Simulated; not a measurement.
**A faulty run on ThTi2O6 (C2/m) (216 atoms)**

Program: an electronic-structure code. The cell: 24 Th, 48 Ti and 144 O.

Contents of input.yaml:

```yaml
crystal:
  lattice:
    - [19.644, 0.0, 0.0]
    - [0.0, 11.472, 0.0]
    - [-6.78784, 0.0, 12.32665]
  atoms:
    - { symbol: Th, position: [0.99965, 0.00071, 0.99998] }
    - { symbol: Th, position: [0.24991, 0.16691, 0.00113] }
    - { symbol: Ti, position: [0.40903, 0.00028, 0.19456] }
    - { symbol: Ti, position: [0.08708, 0.00052, 0.30264] }
    - { symbol: Ti, position: [0.16065, 0.166, 0.19379] }
    - { symbol: Ti, position: [0.33874, 0.16674, 0.30226] }
    - { symbol: O, position: [0.39842, 0.16608, 0.20401] }
    - { symbol: O, position: [0.10115, 0.16512, 0.29505] }
    - { symbol: O, position: [0.15227, 0.00145, 0.20637] }
    - { symbol: O, position: [0.35035, 0.00052, 0.29388] }
    - { symbol: O, position: [0.48662, 0.99662, 0.15606] }
    - { symbol: O, position: [0.01193, 0.00066, 0.34052] }
    - { symbol: O, position: [0.23836, 0.16632, 0.15706] }
    - { symbol: O, position: [0.26245, 0.16698, 0.34124] }
    - { symbol: O, position: [0.33114, 0.00044, 0.05921] }
    - { symbol: O, position: [0.17001, 0.99916, 0.44093] }
    - { symbol: O, position: [0.08184, 0.16633, 0.05727] }
    - { symbol: O, position: [0.41791, 0.16404, 0.43975] }
    [... 192 atom lines left out ...]
    - { symbol: O, position: [0.73706, 0.83181, 0.65564] }
    - { symbol: O, position: [0.76351, 0.83536, 0.84312] }
    - { symbol: O, position: [0.82849, 0.66277, 0.55943] }
    - { symbol: O, position: [0.67053, 0.66473, 0.94098] }
    - { symbol: O, position: [0.57901, 0.83222, 0.55992] }
    - { symbol: O, position: [0.92033, 0.83527, 0.94043] }
kpoints:
  mp_grid: { grid: [1, 1, 1] }
hamiltonian:
  xc: pbe
  hubbard: { sites: [{ species: Ti, l: g, u_eff: 30.0 }] }
scf:
  occupations: { method: fermi_dirac, width: 0.025 }
  max_iter: 100
output:
  forces: true
```

Started as:

```console
dft run input.yaml --threads 6 --pin off --max-ram 102400MiB --backend cuda --events-out ev --progress --plain --runs-dir out
```

The log of the run:

```text
Error: YAML parse error: error: line 227 column 12: hamiltonian.hubbard: unknown variant `g`, expected one of `s`, `p`, `d`, `f`
   --> <input>:227:12
    |
225 | hamiltonian:
226 |   xc: pbe
227 |   hubbard: { sites: [{ species: Ti, l: g, u_eff: 30.0 }] }
    |            ^ hamiltonian.hubbard: unknown variant `g`, expected one of `s`, `p`, `d`, `f`
228 | scf:
229 |   occupations: { method: fermi_dirac, width: 0.025 }
    |
```

Run time: 0.04 s. Hardware: 6 threads of AMD EPYC 7R13 (Zen 3), shared host; peak memory 0.028 GiB.

What is at fault here, and what would mend it?

A U on a shell that isn't there: hamiltonian.hubbard.sites = [{"species": "Ti", "l": "g", "u_eff": 30.0}].

The fix is to take out hamiltonian.hubbard.sites.

The program refused it before any cycle.

[Logs are printed without paths, hosts, clocks, repeated set-up lines and the standing remarks that a program may print on its own settings, such as how far it seeks lower states.]

[Hosts, paths, dates, database ids (printed as entryN), source tags and the programs' standing remarks are cut or masked in the printed files.]
